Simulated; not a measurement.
# Cost against accuracy in the optics of SiO2, part 2 of 2

Settings are changed, step by step, from a base run on SiO2.

DFT, LDA, plane-wave PAW, default files, scalar-relativistic, independent-particle optical response without local fields.

So far. Step 5 (Scissors of 1.2 eV): ε∞ goes from 2.63 to 2.50, the least direct gap goes from 6.07 to 7.27 eV, the onset goes from 7.15 to 8.32 eV and the main peak goes from 10.0 to 11.2 eV, at about the same cost.

## Step 6: Scissors of 1.6 eV (continued)

The runs together, line E ∥ x. Im ε, E ∥ x against photon energy; read off at these points:

| photon energy (eV) | base run | scissors of 1.6 eV |
| --- | --- | --- |
| 6.000 | 2.4e-4 | 0 |
| 6.250 | 0.00256 | 0 |
| 6.500 | 0.00473 | 0 |
| 6.750 | 0.0123 | 0 |
| 7.000 | 0.0315 | 0 |
| 7.250 | 0.139 | 0 |
| 7.500 | 0.433 | 1.2e-5 |
| 7.750 | 0.601 | 0.00169 |
| 8.000 | 0.742 | 0.00372 |
| 8.250 | 0.873 | 0.00731 |
| 8.500 | 1.03 | 0.0242 |
| 8.750 | 1.25 | 0.0542 |
| 9.000 | 1.97 | 0.340 |
| 9.250 | 2.51 | 0.540 |
| 9.500 | 2.77 | 0.686 |
| 9.750 | 3.63 | 0.819 |
| 10.000 | 4.11 | 0.963 |
| 10.050 | 4.16 | 0.994 |
| 10.250 | 3.56 | 1.14 |
| 10.500 | 3.33 | 1.59 |
| 10.750 | 2.98 | 2.27 |
| 11.000 | 2.54 | 2.69 |
| 11.250 | 2.54 | 3.12 |
| 11.500 | 2.32 | 4.00 |
| 11.650 | 2.61 | 4.16 |
| 11.750 | 2.81 | 3.90 |
| 12.000 | 2.84 | 3.51 |
| 12.250 | 2.60 | 3.22 |
| 12.500 | 2.52 | 2.67 |
| 12.750 | 2.25 | 2.47 |
| 13.000 | 2.22 | 2.45 |
| 13.250 | 2.51 | 2.61 |
| 13.300 | 2.56 | 2.73 |
| 13.500 | 2.25 | 2.73 |
| 13.750 | 2.04 | 2.68 |
| 14.000 | 2.47 | 2.47 |

ε∞ goes from 2.63 to 2.46, the least direct gap goes from 6.07 to 7.67 eV, the onset goes from 7.15 to 8.71 eV and the main peak goes from 10.0 to 11.6 eV, at about the same cost.

## Step 7: Scissors of 2 eV

File input.yaml:

```yaml
crystal:
  lattice:
    - [4.2573816869, -2.4585013378, 0.0]
    - [4.2573816869, 2.4585013378, 0.0]
    - [0.0, 0.0, 5.407]
  atoms:
    - { symbol: Si, position: [0.0, 0.5299, 0.8333] }
    - { symbol: Si, position: [0.52995, 0.47005, 0.5] }
    - { symbol: Si, position: [0.4701, 0.0, 0.1667] }
    - { symbol: O, position: [0.7321, 0.854, 0.9507] }
    - { symbol: O, position: [0.4139, 0.7329, 0.2853] }
    - { symbol: O, position: [0.146, 0.2679, 0.0493] }
    - { symbol: O, position: [0.5863, 0.1464, 0.3807] }
    - { symbol: O, position: [0.8536, 0.4137, 0.6193] }
    - { symbol: O, position: [0.2671, 0.5861, 0.7147] }
kpoints:
  mp_grid: { grid: [6, 6, 5] }
scf:
  occupations: { method: fixed }
hamiltonian:
  xc: lda
  pseudopotentials: { kind: paw }
output:
  optics:
    e_range: [0, 14]
    de: 0.05
    sigma: 0.1
    scissors: 2.0
    nscf_kmesh: { grid: [6, 6, 4] }
    bands: { spectra_wanted_up_to: 14 }
```

Started as:

```sh
> dft run input.yaml --threads 4 --pin off --max-ram 8192MiB --backend cpu --events-out ev --progress --plain --runs-dir out
```

Numbers of over 12 decimals in the logs are rounded to 6 here.

The log of the run:

```text
[...]
Crystal: 9 atoms, lattice volume = 113.188 Å³
Basis set: ecut = 420 eV, 2209 PW (Γ)
Bands: 33, of which v1, the nominal top of the filled ones, is band 24 counted from 1 (23 counted from 0)
[...]
k-points: 55 of 180 (time reversal used)
[...]
SCF 1 converged in 10 iterations: F = -5168.149600 eV  dr2 = 9.85e-12
[...]
SCF converged after 10 iterations
Free energy (F): -5168.149600 eV
[...]
Fermi energy:    2.195950 eV
[...]
(head of the table of spectra)
# eps_inf(xx yy zz) = 2.413172 2.414436 2.425966
# eps_inf_bands = all
# eps_inf_summed_bands(xx yy zz) = 2.268164 2.269566 2.286540
# eps_inf_completed(xx yy zz) = 2.413172 2.414436 2.425966
# k_sum = mesh_cells
# eps2_relative_error = 0.0012
# eps_inf_relative_error = 0.0052
# f_sum_n_eff(xx yy zz) = 23.544431 23.550287 23.830748 of n_electrons = 48.000000
# f_sum_n_eff_momentum_only(xx yy zz) = 26.198182 26.205264 26.516900
# n_bands = 52
# n_bands_set_by = photon_energy
# valid_up_to_ev = 22.301399
# evaluated_top_ev = 43.300000
# all_electron_strengths = true
# band_completion = completed
# lanczos_steps = 8
# wanted_up_to_ev = 14.000000
# change_inside_cells = 0.0005 (estimated)
```

Wall time 87 s (4 threads of Intel Xeon at 2.50GHz (Skylake/Cascade Lake), shared host); peak memory 1.4 GiB.

This step gave:

* electronic dielectric constant ε∞, mean over x, y and z (by symmetry where fewer were run): 2.418
* absorption onset, first axis (α over 10⁴ cm⁻¹, or the direct gap if that lies higher): 9.102 eV
* main peak of Im epsilon, first axis: 12.05 eV
* least direct gap on the mesh: 8.069 eV
* bands summed: 52
* spectra valid up to: 22.30 eV
* electrons in the f-sum: 23.54

The runs together, line E ∥ x. Table of Im ε, E ∥ x by photon energy; read off at these points:

| photon energy (eV) | base run | scissors of 2 eV |
| --- | --- | --- |
| 6.00 | 2.4e-4 | 0 |
| 6.50 | 0.00473 | 0 |
| 7.00 | 0.0315 | 0 |
| 7.50 | 0.433 | 0 |
| 8.00 | 0.742 | 2.3e-4 |
| 8.50 | 1.03 | 0.00473 |
| 9.00 | 1.97 | 0.0315 |
| 9.50 | 2.77 | 0.433 |
| 10.00 | 4.11 | 0.742 |
| 10.50 | 3.33 | 1.03 |
| 11.00 | 2.54 | 1.97 |
| 11.50 | 2.32 | 2.77 |
| 12.00 | 2.84 | 4.11 |
| 12.50 | 2.52 | 3.33 |
| 13.00 | 2.22 | 2.54 |
| 13.30 | 2.56 | 2.55 |
| 13.50 | 2.25 | 2.32 |
| 14.00 | 2.47 | 2.84 |

ε∞ goes from 2.63 to 2.42, the least direct gap goes from 6.07 to 8.07 eV, the onset goes from 7.15 to 9.10 eV and the main peak goes from 10.0 to 12.0 eV, at about the same cost.

## Step 8: Cost and result

Times are for 4 threads of Intel Xeon at 2.50GHz (Skylake/Cascade Lake), shared host. Results by setting:

| no. | run | least direct gap on the mesh (eV) | absorption onset, first axis (α over 10⁴ cm⁻¹, or the direct gap if that lies higher) (eV) | electronic dielectric constant ε∞, mean over x, y and z (by symmetry where fewer were run) | main peak of Im epsilon, first axis (eV) | time | memory (GiB) |
| --- | --- | --- | --- | --- | --- | --- | --- |
| 1 | spectrum | 6.069 | 7.150 | 2.630 | 10.05 | 89 s | 1.5 |
| 2 | scissors of 0.4 eV | 6.469 | 7.538 | 2.582 | 10.45 | 92 s | 1.5 |
| 3 | scissors of 0.8 eV | 6.869 | 7.928 | 2.537 | 10.85 | 89 s | 1.4 |
| 4 | scissors of 1.2 eV | 7.269 | 8.318 | 2.495 | 11.25 | 91 s | 1.4 |
| 5 | scissors of 1.6 eV | 7.669 | 8.710 | 2.455 | 11.65 | 87 s | 1.4 |
| 6 | scissors of 2 eV | 8.069 | 9.102 | 2.418 | 12.05 | 87 s | 1.4 |

## Step 9: Summary of results

```json
{
 "electronic dielectric constant ε∞, mean over x, y and z (by symmetry where fewer were run) (independent particles)": "2.63",
 "absorption onset, first axis (α over 10⁴ cm⁻¹, or the direct gap if that lies higher)": "7.15 eV",
 "main peak of Im epsilon, first axis": "10.0 eV"
}
```

In words: ε∞ moves most in “scissors of 2 eV” (-8 %), “scissors of 1.6 eV” (-7 %) and “scissors of 1.2 eV” (-5 %). The absorption coefficient passes 10⁴ cm⁻¹ only at 7.15 eV, 1.08 eV above the least direct gap: the lowest transitions are weak or forbidden for this polarisation, or few states take part. Across the runs of step 8 the least direct gap on the mesh runs from 6.07 eV (spectrum) to 8.07 eV (scissors of 2 eV). Excitons and phonon-assisted transitions are missing, and so are local fields; LDA gaps are as a rule too small, which pulls the onset down and ε∞ up. In the base run ε includes the program's bounded estimate of what the bands above those summed add.

[Logs are printed without paths, hosts, clocks, repeated set-up lines and the standing remarks that a program may print on its own settings, such as how far it seeks lower states.]

[Hosts, paths, dates, database ids (printed as entryN), source tags and the programs' standing remarks are cut or masked in the printed files.]
